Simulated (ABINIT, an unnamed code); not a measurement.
# TlS (I4/mcm): bands and cutoff in G0W0 with ABINIT

Wanted: a converged G0W0 gap of TlS (I4/mcm), or an estimate of the limit.

Program: ABINIT 10.8.3. Level of theory: LDA and many-body steps on it, plane waves. Results are calculated unless marked as measured.

The database entry behind the starting cell is an old determination (1949), so it need not match the best structure at ambient conditions.

## Step 1: The structure

Symmetry: I4/mcm, No. 140, tetragonal system. The conventional cell has a = 7.786 Å, b = 7.786 Å, c = 6.800 Å, α = 90.00°, β = 90.00°, γ = 90.00°. Tl has 4 S at 2.60 Å nearest. Nearest to Tl lie 8 S at 3.33 Å and 2 Tl at 3.40 Å. S has 2 Tl at 2.60 Å nearest. Farther neighbours and most contacts between anions are not listed.

The cell and positions come from the Crystallography Open Database and are kept as given unless a step says otherwise. Spin-orbit coupling is left out unless a step names it.

## Step 2: Empty states on the mesh, 2×2×2 mesh, 735 bands

This step: ABINIT 10.8.3; DFT, LDA, plane waves, norm-conserving pseudopotentials.

The sums over transitions need many empty states on a uniform mesh; this step solves for them.

File run.abi:

```
acell 3*1.0 Angstrom
rprim 
  -3.893000000000 3.893000000000 3.400000000000
  3.893000000000 -3.893000000000 3.400000000000
  3.893000000000 3.893000000000 -3.400000000000
ntypat 2
znucl 81 16
natom 8
typat 1 1 1 1 2 2 2 2
xred 
  0.750000000000 0.250000000000 0.500000000000
  0.250000000000 0.750000000000 0.500000000000
  0.250000000000 0.250000000000 -0.000000000000
  0.750000000000 0.750000000000 -0.000000000000
  0.679000000000 0.179000000000 0.858000000000
  0.179000000000 0.321000000000 0.500000000000
  0.321000000000 0.821000000000 0.142000000000
  0.821000000000 0.679000000000 0.500000000000
pp_dirpath "pseudos"
pseudos "Tl.upf, S.upf"
ecut 34
ngkpt 2 2 2
nshiftk 1
shiftk 0 0 0
kptopt 1
chksymbreak 0
iscf -2
irdden 1
istwfk *1
nband 735
nbdbuf 66
tolwfr 1e-09
nstep 60
prtvol 0
indata_prefix "in"
outdata_prefix "out"
tmpdata_prefix "tmp"
```

The run is started by

```
OMP_NUM_THREADS=1 mpirun -n 8 abinit run.abi > log
```

Numbers of over 12 decimals in the logs are rounded to 6 here.

Output:

```text
.Version 10.8.3 of ABINIT. v10.8.2 released Aug 2026.

 Symmetries : space group I4/m c m (#140); Bravais tI (body-center tetrag.)
[... echo of the input left out ...]
== DATASET  1 ==================================================================
-   mpi_nproc: 8, omp_nthreads: 1 (-1 if OMP is not activated)
-    --> not optimal distribution: autoparal keyword recommended in input file <--

--- !DatasetInfo
iteration_state: {dtset: 1, }
dimensions: {natom: 8, nkpt: 4, mband: 735, nsppol: 1, nspinor: 1, nspden: 1, mpw: 13232, }
[...]
4.50843    4.50845    4.51557    4.51565    4.51778    4.51786    4.52970    4.52979
   4.53714    4.53741    4.53927    4.54413    4.55628    4.55685    4.56249    4.56289
   4.56317    4.56468    4.56862    4.58616    4.59155    4.59753    4.61065
 prteigrs : prtvol=0 or 1, do not print more k-points.

== END DATASET(S) ==============================================================
================================================================================

 -outvars: echo values of variables after computation  --------
            nband         735
             nkpt           4
          spgroup         140
 [... the other variables as echoed above ...]

 Calculation completed.
```

The job ended after 16 min (8 MPI ranks of Arm Neoverse V2, shared host; peak memory 1.8 GiB).

This step gave:

* gap: 0.6596 eV
* k of the valence top: 0.5, 0.5, 0.5
* k of the conduction bottom: 0.5, 0.5, 0.5
* least direct gap: 0.6596 eV
* k points computed: 4
* lowest point of the top converged band, above the valence top: 109.9033 eV

On this mesh the gap is 0.660 eV.

The density comes from a self-consistent run that is not shown.

## Step 3: Screening, 2×2×2 mesh, 130 bands, screening to 76.2 eV

The RPA dielectric matrix is built and inverted for each q.

This step: RPA screening on LDA, plane waves, norm-conserving pseudopotentials.

run.abi, as its differences from that of step 2:

```diff
@@ -26,10 +26,11 @@
 chksymbreak 0
-iscf -2
-irdden 1
 istwfk *1
-nband 735
-nbdbuf 66
-tolwfr 1e-09
-nstep 60
-prtvol 0
+occopt 1
+irdwfk 1
+optdriver 3
+nband 130
+ecuteps 2.8
+inclvkb 2
+awtr 1
+symchi 1
 indata_prefix "in"
```

Output:

```text
.Version 10.8.3 of ABINIT. v10.8.2 released Aug 2026.

 Symmetries : space group I4/m c m (#140); Bravais tI (body-center tetrag.)
[... echo of the input left out ...]
== DATASET  1 ==================================================================
-   mpi_nproc: 8, omp_nthreads: 1 (-1 if OMP is not activated)

--- !DatasetInfo
iteration_state: {dtset: 1, }
dimensions: {natom: 8, nkpt: 4, mband: 130, nsppol: 1, nspinor: 1, nspden: 1, mpw: 13232, }
cutoff_energies: {ecut:  34.0, pawecutdg:  -1.0, }
electrons: {nelect:   1.08000000E+02, charge:   0.00000000E+00, occopt:   1.00000000E+00, tsmear:   1.00000000E-02, }

 SCREENING: Calculation of the susceptibility and dielectric matrices

 Based on a program developped by R.W. Godby, V. Olevano, G. Onida, and L. Reining.
 Incorporated in ABINIT by V. Olevano, G.-M. Rignanese, and M. Torrent.
.Using double precision arithmetic ; gwpc =  8

[... cell and pseudopotentials left out ...]
--------------------------------------------------------------------------------

 ==== K-mesh for the wavefunctions ====
 Number of points in the irreducible wedge :     4
[... list of points left out ...]
 Together with 16 symmetry operations and time-reversal symmetry
 yields     8 points in the full Brillouin Zone.

 ==== Q-mesh for the screening function ====
 Number of points in the irreducible wedge :     4
[... list of points left out ...]
 Together with 16 symmetry operations and time-reversal symmetry
 yields     8 points in the full Brillouin Zone.

 setmesh: FFT mesh size selected  =    36x   36x   36
          total number of points  =        46656

 vcoul_init : cutoff-mode = AUXILIARY_FUNCTION
 q-points for optical limit:   1
     1)      0.000010    0.000020    0.000030

- screening: taking advantage of time-reversal symmetry
- Maximum band index for partially occupied states nbvw = 54
- Remaining bands to be divided among processors   nbcw = 76
- Number of bands treated by each node ~9

 Number of electrons calculated from density =  108.0000; Expected =  108.0000
 average of density, n =  0.077646
 r_s =    1.4541
 omega_plasma =   26.8791 [eV]

 calculating chi0 at frequencies [eV] :
  1    0.000000E+00    0.000000E+00
  2    0.000000E+00    2.687914E+01

--------------------------------------------------------------------------------
  q-point number  1        q = ( 0.000000, 0.000000, 0.000000) [r.l.u.]
--------------------------------------------------------------------------------
[... chi0 elements left out ...]
 For q-point:  0.000010 0.000020 0.000030
  dielectric constant =   9.5202
  dielectric constant without local fields =  11.2899

  Average fulfillment of the sum rule on Im[epsilon] for q-point    1 :     34.03  [%]
[... wings left out ...]
  q-point number  2        q = ( 0.500000, 0.000000, 0.000000) [r.l.u.]
--------------------------------------------------------------------------------
[... chi0 elements left out ...]
  Average fulfillment of the sum rule on Im[epsilon] for q-point    2 :     39.03  [%]

 [... 2 further q-points ...]
```

Elapsed: 42 s, on 8 MPI ranks; peak memory 3.6 GiB; 5.6 min of CPU time.

Numbers from this step:

```yaml
eps_infinity_with_local_fields_on_this_mesh_along_the_program_s_q_direction: 9.520
the_same_without_local_fields: 11.29
plasma_frequency: 26.88 eV
plane_waves_in_the_screening_matrix: 313
```

Local fields lower ε∞ by 16 %. On a Γ-centred mesh this coarse the value itself is usually too large, while a short band sum pulls it down.

## Step 4: 130 bands, 76.2 eV

The self-energy is evaluated for the states that the input lists, and the levels follow from it, in one-shot runs by the linearised quasiparticle equation.

This step: G0W0 on LDA, plane waves, norm-conserving pseudopotentials.

run.abi, as its differences from that of step 3:

```diff
@@ -29,8 +29,17 @@
 irdwfk 1
-optdriver 3
+optdriver 4
 nband 130
+gwcalctyp 0
+ecutsigx 34
+symsigma 1
+nkptgw 2
+kptgw 
+  0.5000000000 0.5000000000 0.5000000000
+  0.0000000000 0.0000000000 0.0000000000
+bdgw 
+  53 56
+  51 56
 ecuteps 2.8
-inclvkb 2
-awtr 1
-symchi 1
+irdscr 1
+ppmodel 1
 indata_prefix "in"
```

Output:

```text
.Version 10.8.3 of ABINIT. v10.8.2 released Aug 2026.

 Symmetries : space group I4/m c m (#140); Bravais tI (body-center tetrag.)
[... echo of the input left out ...]
== DATASET  1 ==================================================================
-   mpi_nproc: 8, omp_nthreads: 1 (-1 if OMP is not activated)

--- !DatasetInfo
iteration_state: {dtset: 1, }
dimensions: {natom: 8, nkpt: 4, mband: 130, nsppol: 1, nspinor: 1, nspden: 1, mpw: 13232, }
cutoff_energies: {ecut:  34.0, pawecutdg:  -1.0, }
electrons: {nelect:   1.08000000E+02, charge:   0.00000000E+00, occopt:   1.00000000E+00, tsmear:   1.00000000E-02, }

 SIGMA: Calculation of the GW corrections

 Based on a program developped by R.W. Godby, V. Olevano, G. Onida, and L. Reining.
 Incorporated in ABINIT by V. Olevano, G.-M. Rignanese, and M. Torrent.
.Using double precision arithmetic ; gwpc =  8

[... cell and pseudopotentials left out ...]
--------------------------------------------------------------------------------

 ==== K-mesh for the wavefunctions ====
 Number of points in the irreducible wedge :     4
[... list of points left out ...]
 Together with 16 symmetry operations and time-reversal symmetry
 yields     8 points in the full Brillouin Zone.

 ==== Q-mesh for screening function ====
 Number of points in the irreducible wedge :     4
[... list of points left out ...]
 Together with 16 symmetry operations and time-reversal symmetry
 yields     8 points in the full Brillouin Zone.

 vcoul_init : cutoff-mode = AUXILIARY_FUNCTION
 q-points for optical limit:   1
     1)      0.000010    0.000020    0.000030
 setmesh: FFT mesh size selected  =    60x   60x   60
          total number of points  =       216000

 Number of electrons calculated from density =  108.0000; Expected =  108.0000
 average of density, n =  0.077646
 r_s =    1.4541
 omega_plasma =   26.8791 [eV]

 === KS Band Gaps ===
  >>>> For spin  1
   Minimum direct gap =   0.6594 [eV], located at k-point      :   0.5000  0.5000  0.5000
   Fundamental gap    =   0.6594 [eV], Top of valence bands at :   0.5000  0.5000  0.5000
                                       Bottom of conduction at :   0.5000  0.5000  0.5000
 SIGMA fundamental parameters:
 PLASMON POLE MODEL  1
 number of plane-waves for SigmaX                13129
 number of plane-waves for SigmaC and W            313
 number of plane-waves for wavefunctions         13129
 number of bands                                   130
 number of independent spin polarizations            1
 number of spinorial components                      1
 number of k-points in IBZ                           4
 number of q-points in IBZ                           4
 number of symmetry operations                      16
 number of k-points in BZ                            8
 number of q-points in BZ                            8
 number of frequencies for dSigma/dE                 9
 frequency step for dSigma/dE [eV]                0.25
 number of omega for Sigma on real axis              0
 max omega for Sigma on real axis  [eV]           0.00
 zcut for avoiding poles [eV]                     0.10

 EPSILON^-1 parameters (SCR file):
 dimension of the eps^-1 matrix on file            313
 dimension of the eps^-1 matrix used               313
 number of plane-waves for wavefunctions         13129
 number of bands                                   130
 number of q-points in IBZ                           4
 number of frequencies                               2
 number of real frequencies                          1
 number of imag frequencies                          1

 matrix elements of self-energy operator (all in [eV])

 Perturbative Calculation

--- !SelfEnergy_ee
iteration_state: {dtset: 1, }
kpoint     : [   0.500,    0.500,    0.500, ]
spin       : 1
KS_gap     :    0.659
QP_gap     :    1.377
Delta_QP_KS:    0.717
data: !SigmaeeData |
     Band     E0 <VxcDFT>   SigX SigC(E0)      Z dSigC/dE  Sig(E)    E-E0       E
       53   4.834 -12.781 -15.663   3.107   0.766  -0.305 -12.609   0.172   5.007
       54   6.049 -13.799 -15.471   2.226   0.786  -0.273 -13.363   0.436   6.485
       55   6.709 -10.481  -6.592  -2.485   0.821  -0.218  -9.328   1.153   7.862
       56   7.347 -13.776  -9.917  -2.189   0.794  -0.259 -12.450   1.326   8.673

--- !SelfEnergy_ee
iteration_state: {dtset: 1, }
kpoint     : [   0.000,    0.000,    0.000, ]
spin       : 1
KS_gap     :    1.964
QP_gap     :    2.908
Delta_QP_KS:    0.944
data: !SigmaeeData |
     Band     E0 <VxcDFT>   SigX SigC(E0)      Z dSigC/dE  Sig(E)    E-E0       E
       51   4.588 -12.788 -15.041   2.564   0.775  -0.290 -12.547   0.241   4.829
       52   4.588 -12.788 -15.041   2.564   0.775  -0.290 -12.547   0.241   4.829
       53   4.589 -13.313 -15.223   2.308   0.776  -0.288 -13.004   0.309   4.898
       54   4.904 -13.008 -15.793   3.014   0.767  -0.303 -12.832   0.176   5.080
       55   6.868 -12.897  -9.493  -1.991   0.793  -0.261 -11.777   1.120   7.988
       56   7.442 -13.576  -9.812  -2.186   0.786  -0.272 -12.336   1.240   8.683

== END DATASET(S) ==============================================================
================================================================================

 -outvars: echo values of variables after computation  --------
           etotal      0.0000000000E+00
            nband         130
             nkpt           4
          spgroup         140
 [... the other variables as echoed above ...]

 Calculation completed.
```

It took 6.8 s on 8 MPI ranks; peak memory 2.6 GiB; 54 s of CPU time.

Numbers from this step:

```yaml
g0w0_gap_on_the_points_computed: 1.377 eV
starting_gap_on_the_mesh: 0.6596 eV
k_of_the_valence_top: 0.5, 0.5, 0.5
k_of_the_conduction_bottom: 0.5, 0.5, 0.5
z_at_the_valence_top: 0.786
z_at_the_conduction_bottom: 0.821
least_direct_g0w0_gap_on_the_computed_points: 1.377 eV
```

The gap on the mesh goes from 0.66 eV to 1.38 eV, a correction of +0.72 eV.

## Step 5: Screening, 2×2×2 mesh, 304 bands, screening to 141.5 eV

This step: RPA screening on LDA, plane waves, norm-conserving pseudopotentials.

run.abi, as its differences from that of step 4:

```diff
@@ -29,17 +29,8 @@
 irdwfk 1
-optdriver 4
-nband 130
-gwcalctyp 0
-ecutsigx 34
-symsigma 1
-nkptgw 2
-kptgw 
-  0.5000000000 0.5000000000 0.5000000000
-  0.0000000000 0.0000000000 0.0000000000
-bdgw 
-  53 56
-  51 56
-ecuteps 2.8
-irdscr 1
-ppmodel 1
+optdriver 3
+nband 304
+ecuteps 5.2
+inclvkb 2
+awtr 1
+symchi 1
 indata_prefix "in"
```

Output:

```text
.Version 10.8.3 of ABINIT. v10.8.2 released Aug 2026.

 Symmetries : space group I4/m c m (#140); Bravais tI (body-center tetrag.)
[... echo of the input left out ...]
== DATASET  1 ==================================================================
-   mpi_nproc: 8, omp_nthreads: 1 (-1 if OMP is not activated)

--- !DatasetInfo
iteration_state: {dtset: 1, }
dimensions: {natom: 8, nkpt: 4, mband: 304, nsppol: 1, nspinor: 1, nspden: 1, mpw: 13232, }
cutoff_energies: {ecut:  34.0, pawecutdg:  -1.0, }
electrons: {nelect:   1.08000000E+02, charge:   0.00000000E+00, occopt:   1.00000000E+00, tsmear:   1.00000000E-02, }

 SCREENING: Calculation of the susceptibility and dielectric matrices

 Based on a program developped by R.W. Godby, V. Olevano, G. Onida, and L. Reining.
 Incorporated in ABINIT by V. Olevano, G.-M. Rignanese, and M. Torrent.
.Using double precision arithmetic ; gwpc =  8

[... cell and pseudopotentials left out ...]
--------------------------------------------------------------------------------

 ==== K-mesh for the wavefunctions ====
 Number of points in the irreducible wedge :     4
[... list of points left out ...]
 Together with 16 symmetry operations and time-reversal symmetry
 yields     8 points in the full Brillouin Zone.

 ==== Q-mesh for the screening function ====
 Number of points in the irreducible wedge :     4
[... list of points left out ...]
 Together with 16 symmetry operations and time-reversal symmetry
 yields     8 points in the full Brillouin Zone.

 setmesh: FFT mesh size selected  =    40x   40x   40
          total number of points  =        64000

 vcoul_init : cutoff-mode = AUXILIARY_FUNCTION
 q-points for optical limit:   1
     1)      0.000010    0.000020    0.000030

- screening: taking advantage of time-reversal symmetry
- Maximum band index for partially occupied states nbvw = 54
- Remaining bands to be divided among processors   nbcw = 250
- Number of bands treated by each node ~31

 Number of electrons calculated from density =  108.0000; Expected =  108.0000
 average of density, n =  0.077646
 r_s =    1.4541
 omega_plasma =   26.8791 [eV]

 calculating chi0 at frequencies [eV] :
  1    0.000000E+00    0.000000E+00
  2    0.000000E+00    2.687914E+01

--------------------------------------------------------------------------------
  q-point number  1        q = ( 0.000000, 0.000000, 0.000000) [r.l.u.]
--------------------------------------------------------------------------------
[... chi0 elements left out ...]
 For q-point:  0.000010 0.000020 0.000030
  dielectric constant =   9.5425
  dielectric constant without local fields =  11.4095

  Average fulfillment of the sum rule on Im[epsilon] for q-point    1 :     67.75  [%]
[... wings left out ...]
  q-point number  2        q = ( 0.500000, 0.000000, 0.000000) [r.l.u.]
--------------------------------------------------------------------------------
[... chi0 elements left out ...]
  Average fulfillment of the sum rule on Im[epsilon] for q-point    2 :     72.30  [%]

 [... 2 further q-points ...]
```

The job ended after 2.9 min (8 MPI ranks; peak memory 4.9 GiB; 23 min of CPU time).

This step gave:

| Property | Result |
| --- | --- |
| ε∞ with local fields, on this mesh, along the program's q direction | 9.543 |
| the same without local fields | 11.41 |
| plasma frequency | 26.88 eV |
| plane waves in the screening matrix | 791 |

[end of part 1 of 2]

[Paths, hosts, dates, memory and timing lines, banners, echoed tables and standing remarks are left out of the program output.]

[Logs are printed without paths, hosts, clocks, repeated set-up lines and the standing remarks that a program may print on its own settings, such as how far it seeks lower states.]

[Runs of the session that timed out or met a known fault of the program may be left out.]

[Hosts, paths, dates, database ids (printed as entryN), source tags and the programs' standing remarks are cut or masked in the printed files.]

[G0W0 gaps are taken among the corrected bands and points alone; a level outside them can change the order at an edge.]

[Where the unnamed code stands beside ABINIT at settings called matched, ABINIT's density can come from a denser mesh and the files from another edition; pairs whose starting gaps differed by over 0.03 eV were left out, so agreement reads better than it is.]
